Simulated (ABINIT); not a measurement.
Two runs on SrCl2 (Fm-3m).

The structure is cubic, space group Fm-3m (No. 225). Conventional cell: a = 6.977 Å, b = 6.977 Å, c = 6.977 Å, α = 90.00°, β = 90.00°, γ = 90.00°. Nearest to Sr lie 8 Cl at 3.02 Å. Cl has 4 Sr at 3.02 Å nearest. Farther neighbours and most contacts between anions are not listed.

```cif
data_structure
_symmetry_space_group_name_H-M 'P 1'
_symmetry_Int_Tables_number 1
_cell_length_a 4.9333
_cell_length_b 4.9333
_cell_length_c 4.9333
_cell_angle_alpha 60.000
_cell_angle_beta 60.000
_cell_angle_gamma 60.000
_cell_volume 84.90
loop_
_atom_site_label
_atom_site_type_symbol
_atom_site_fract_x
_atom_site_fract_y
_atom_site_fract_z
_atom_site_occupancy
Sr1 Sr 0.00000 0.00000 0.00000 1
Cl2 Cl 0.25000 0.25000 0.25000 1
Cl3 Cl 0.75000 0.75000 0.75000 1
```

The cell and positions come from the Crystallography Open Database and are kept as given unless a step says otherwise.

The first (ABINIT, G0W0 on PBE, norm-conserving files, 2×2×2 mesh, 46 bands, screening to 87.1 eV, Godby-Needs plasmon pole) moved the gap on the mesh from 5.34 eV to 7.22 eV.

Question: What gap does the second give (ABINIT, QSGW on PBE, norm-conserving files, 2×2×2 mesh, 46 bands, screening to 87.1 eV, Godby-Needs plasmon pole, carried to self-consistency)?

7.90 eV, that is +0.68 eV from the first. Updating levels and orbitals weakens the screening, and without vertex terms the gap overshoots.

The 2×2×2 mesh is coarse for this cell, which bears on the long-range parts of exchange and screening.

In the updated screening the q = 0 part is built from Kohn-Sham bands under a rigid shift, the other q from the quasiparticle levels.

Measured cost of this study's runs, whether or not they are used above (ABINIT, PBE, SrCl2, 3 atoms, cutoff 28 Ha), all on 4 MPI ranks of Arm Neoverse V1, shared host:

| run | k-mesh | bands | screening cutoff | frequencies | runs | wall time |
| --- | --- | --- | --- | --- | --- | --- |
| SCF | 6×6×6 | – | – | – | 1 | 13 s |
| states at fixed density | 2×2×2 | 50 | – | – | 1 | 7.2 s |
| screening | 2×2×2 | 46 | 3.2 Ha | plasmon pole | 1 | 3.5 s |
| G0W0 self-energy | 2×2×2 | 46 | 3.2 Ha | plasmon pole | 1 | 3.6 s |
| QSGW self-energy, one cycle | 2×2×2 | 46 | 3.2 Ha | plasmon pole | 5 | 6.8 to 7.3 s each |
| screening, one cycle | 2×2×2 | 46 | 3.2 Ha | plasmon pole | 8 | 2.7 to 3.1 s each |

Each time is that of one step. Some steps read the files of earlier runs, which need not all be listed here.

[Paths, hosts, dates, memory and timing lines, banners, echoed tables and standing remarks are left out of the program output.]

[Logs are printed without paths, hosts, clocks, repeated set-up lines and the standing remarks that a program may print on its own settings, such as how far it seeks lower states.]

[Runs of the session that timed out or met a known fault of the program may be left out.]

[Hosts, paths, dates, database ids (printed as entryN), source tags and the programs' standing remarks are cut or masked in the printed files.]

[G0W0 gaps are taken among the corrected bands and points alone; a level outside them can change the order at an edge.]

[Where the unnamed code stands beside ABINIT at settings called matched, ABINIT's density can come from a denser mesh and the files from another edition; pairs whose starting gaps differed by over 0.03 eV were left out, so agreement reads better than it is.]
